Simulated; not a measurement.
# The complex V_Al-H4 in AlAs (F-43m) at charge 0, part 2 of 2

Wanted: the geometry of V_Al-H4 at charge 0 in AlAs (F-43m), and the states that it brings. We take a cell of 64 host atoms with 1 Al taken out and 4 H put in.

Plane-wave PAW DFT, LDA; relaxation and single points of a defect supercell.

So far. Step 2 (Geometry, LDA): Neighbours of the added atoms: H64: As8 1.51, H67 1.95, H65 1.95 Å; H65: As31 1.51, H67 1.91, H66 1.91 Å; H66: As46 1.51, H67 1.91, H65 1.91 Å; H67: As53 1.51, H65 1.91, H66 1.91 Å.

### Step 3. Single point on the relaxed structure (continued)

Valence density in the ac plane at fractional y = 0.500, through the centre, with atoms of Al within 0.45 Å of it. It is the smooth field of the valence electrons, not physical close to the nuclei.

Values in e/Å³, 13 rows by 16 columns, each cell a mean:
```
0.14 0.19 0.10 0.05 0.04 0.08 0.17 0.17 0.14 0.19 0.10 0.05 0.04 0.08 0.17 0.17
0.13 0.16 0.17 0.14 0.13 0.16 0.17 0.13 0.12 0.16 0.16 0.13 0.13 0.16 0.17 0.13
0.04 0.08 0.18 0.16 0.14 0.19 0.10 0.04 0.04 0.08 0.17 0.16 0.14 0.20 0.11 0.05
0.03 0.07 0.17 0.14 0.12 0.17 0.07 0.03 0.02 0.06 0.15 0.15 0.11 0.18 0.09 0.04
0.09 0.14 0.18 0.16 0.14 0.13 0.10 0.06 0.05 0.09 0.13 0.15 0.15 0.17 0.15 0.10
0.17 0.20 0.12 0.06 0.04 0.06 0.12 0.14 0.13 0.16 0.08 0.04 0.05 0.10 0.18 0.18
0.09 0.17 0.09 0.03 0.02 0.03 0.09 0.12 0.11 0.11 0.05 0.02 0.03 0.06 0.16 0.12
0.17 0.19 0.13 0.07 0.05 0.07 0.13 0.13 0.11 0.14 0.08 0.06 0.06 0.11 0.18 0.18
0.07 0.12 0.18 0.17 0.16 0.14 0.09 0.04 0.04 0.07 0.13 0.16 0.17 0.19 0.14 0.08
0.03 0.07 0.16 0.12 0.11 0.17 0.07 0.03 0.02 0.06 0.15 0.13 0.09 0.18 0.09 0.03
0.05 0.10 0.19 0.18 0.16 0.19 0.11 0.06 0.05 0.10 0.18 0.18 0.16 0.20 0.12 0.06
0.15 0.18 0.16 0.11 0.10 0.14 0.17 0.16 0.15 0.18 0.16 0.11 0.10 0.14 0.17 0.16
0.12 0.18 0.09 0.04 0.03 0.07 0.16 0.14 0.11 0.18 0.09 0.04 0.03 0.07 0.16 0.14
```
Columns run along a (11.3 Å), rows up along c (11.3 Å). Atoms in or near the plane, at fractional coordinates: Al at (0.00, 0.00), Al at (0.24, 0.24), Al at (0.00, 0.50), Al at (0.24, 0.75), Al at (0.50, 0.00), Al at (0.75, 0.25), Al at (0.75, 0.75).

ELF in the ac plane at fractional y = 0.500, through the centre, with atoms of Al within 0.45 Å of it. It is the smooth field of the valence electrons, not physical close to the nuclei.

Values, 13 rows by 16 columns, each cell a mean:
```
0.24 0.54 0.30 0.09 0.07 0.24 0.53 0.36 0.24 0.55 0.31 0.09 0.07 0.23 0.52 0.35
0.34 0.53 0.56 0.41 0.35 0.53 0.56 0.40 0.34 0.54 0.54 0.40 0.36 0.55 0.55 0.40
0.06 0.24 0.55 0.32 0.25 0.55 0.32 0.09 0.07 0.23 0.51 0.33 0.23 0.58 0.33 0.09
0.04 0.18 0.46 0.22 0.18 0.46 0.20 0.03 0.02 0.14 0.44 0.27 0.15 0.45 0.26 0.06
0.24 0.46 0.59 0.47 0.39 0.46 0.32 0.16 0.11 0.30 0.44 0.45 0.40 0.58 0.50 0.29
0.35 0.62 0.39 0.15 0.08 0.16 0.50 0.42 0.31 0.60 0.23 0.10 0.10 0.31 0.58 0.45
0.11 0.41 0.21 0.04 0.02 0.05 0.21 0.20 0.17 0.25 0.08 0.02 0.03 0.14 0.42 0.17
0.41 0.62 0.44 0.20 0.13 0.22 0.53 0.41 0.28 0.58 0.27 0.15 0.16 0.38 0.60 0.51
0.17 0.38 0.59 0.49 0.43 0.51 0.28 0.10 0.06 0.23 0.47 0.48 0.42 0.62 0.46 0.22
0.03 0.15 0.42 0.14 0.13 0.43 0.19 0.03 0.02 0.13 0.40 0.19 0.11 0.41 0.23 0.05
0.10 0.31 0.61 0.42 0.32 0.59 0.37 0.14 0.11 0.31 0.57 0.44 0.32 0.63 0.39 0.13
0.40 0.58 0.51 0.33 0.26 0.46 0.58 0.47 0.41 0.60 0.51 0.32 0.27 0.47 0.58 0.46
0.17 0.47 0.25 0.06 0.04 0.18 0.46 0.24 0.16 0.48 0.26 0.06 0.04 0.17 0.46 0.24
```
Columns run along a (11.3 Å), rows up along c (11.3 Å). Atoms in or near the plane, at fractional coordinates: Al at (0.00, 0.00), Al at (0.24, 0.24), Al at (0.00, 0.50), Al at (0.24, 0.75), Al at (0.50, 0.00), Al at (0.75, 0.25), Al at (0.75, 0.75).

### Step 4. A variation

The first relaxation is repeated from another random start, with a change in its input.

File q0_M1.try0/input.yaml:

```yaml
crystal:
  lattice:
    - [11.25805814, 0.0, 0.0]
    - [0.0, 0.0, -11.25805814]
    - [0.0, 11.25805814, 0.0]
  atoms:
    - { symbol: Al, position: [0.0, 0.0, 0.0] }
    - { symbol: Al, position: [0.0, 0.25, 0.25] }
[... 5 atom lines left out ...]
    - { symbol: As, position: [0.375, 0.375, 0.375] }
[... 19 atom lines left out ...]
    - { symbol: Al, position: [0.25, 0.75, 0.5] }
[... 2 atom lines left out ...]
    - { symbol: As, position: [0.375, 0.625, 0.625] }
[... 10 atom lines left out ...]
    - { symbol: Al, position: [0.5, 0.25, 0.75] }
[... 1 atom line left out ...]
    - { symbol: Al, position: [0.75, 0.25, 0.5] }
[... 1 atom line left out ...]
    - { symbol: As, position: [0.625, 0.375, 0.625] }
[... 4 atom lines left out ...]
    - { symbol: Al, position: [0.75, 0.5, 0.25] }
[... 1 atom line left out ...]
    - { symbol: As, position: [0.625, 0.625, 0.375] }
[... 10 atom lines left out ...]
    - { symbol: H, position: [0.45284, 0.45284, 0.45284] }
    - { symbol: H, position: [0.45284, 0.54716, 0.54716] }
    - { symbol: H, position: [0.54716, 0.45284, 0.54716] }
    - { symbol: H, position: [0.54716, 0.54716, 0.45284] }
  host:
    repeats: [2, 2, 2]
    atoms:
      - { symbol: Al, position: [0.0, 0.0, 0.0] }
      - { symbol: Al, position: [0.0, 0.5, 0.5] }
      # ... 6 more atoms of the perfect host
basis:
  ecutwfc: 420
  xc_grid: 2
hamiltonian:
  xc: lda
kpoints:
  mp_grid: { grid: [1, 1, 1] }
magnetization:
  spin_polarized: true
  initial_magnetization: 1
  spin_locking: { lock_magnetization: hard }
scf:
  occupations: { method: fermi_dirac, width: 0.2 }
  max_iter: 80
output:
  forces: true
  charged_corrections:
    epsilon: 9.51
    static_epsilon: 11.54
    defect_position: [0.5, 0.5, 0.5]
relax:
  f_tol: 0.01
  max_steps: 40
  random_displacement: { amplitude: 0.05, seed: 596 }
```

Started as:

```sh
$ dft run input.yaml --threads 4 --pin off --max-ram 14131MiB --backend cpu --events-out ev --progress --plain --runs-dir out
```

Elapsed: 86 s, on 4 threads of Arm Neoverse V2, shared host; peak memory 2.7 GiB.

The run converged with other settings, drawn as a test and not checked for convergence; the results below rest on the first set.

What was changed: wide smearing.

Its energy stands 0.424 eV below that of the sound run, in free energy, which holds the smearing's entropy term.

From the caveats of place-levels on the LDA run of this state at a 2×2×2 shifted mesh, each cut to its opening words:

- charge 0 (1 μB): a band-filling correction moves a carrier to the host's band edge, which changes its energy by -0.261 eV
- charge 0 (1 μB): its moments are held at its close (magnetization.spin_locking), by a field of 0.006 eV a Bohr magneton, and its energy and levels are of the state that this [...]

### Step 5. Summary of results

```json
{"charge": "0", "total moment": "1.00 μB, locked in the input", "energy gained in the first finished relaxation of this state as set up": "1.39 eV, from the start as set up", "largest displacement from the places given at the start": "0.28 Å", "atoms nearest to the centre": "H 1.17, H 1.17, H 1.18, H 1.21, As 2.68, As 2.68, As 2.69, As 2.72 Å", "states at the filling edge": "filled in part"}
```

What this shows: At charge 0 the cell relaxes by 1.39 eV from its start (a figure that depends in part on that start) in its first finished relaxation; after the last one (LDA) atoms stand up to 0.28 Å from the places given at the start. place-levels (LDA) holds charge 0 at 1 μB, and puts (+1/0) at 1.37 eV (with band filling) above the valence top, with a gap of 1.32 eV. The energy fell by 1.391 eV from the randomly displaced start; against the sites as typed, H64 ends farthest off, by 0.28 Å, once the mean shift is taken out. Under LDA at a 2×2×2 shifted mesh, some levels at the filling edge are filled in part, under a smearing of 0.01 eV. Under LDA at a 2×2×2 shifted mesh, the place-levels run that reads this state adds a band-filling term of -0.26 eV, which it does where it finds carriers beyond a band edge of the host. Under LDA the spin or a carrier reads as spread out; as far as it is, those hyperfine couplings shrink as the cell grows and aren't those of a centre alone. What this leaves open: LDA makes the gap too small and tends to spread out bound carriers; force components of up to 0.15 eV/Å remain in a run at the final settings.

[Logs are printed without paths, hosts, clocks, repeated set-up lines and the standing remarks that a program may print on its own settings, such as how far it seeks lower states.]

[Hosts, paths, dates, database ids (printed as entryN), source tags and the programs' standing remarks are cut or masked in the printed files.]

[A defect's name tells the site on which it was built; relaxed atoms can leave that site.]

[For some hosts the program warned that the k-mesh of the response run may be too coarse for force constants and the static dielectric constant; such warnings are not shown here.]
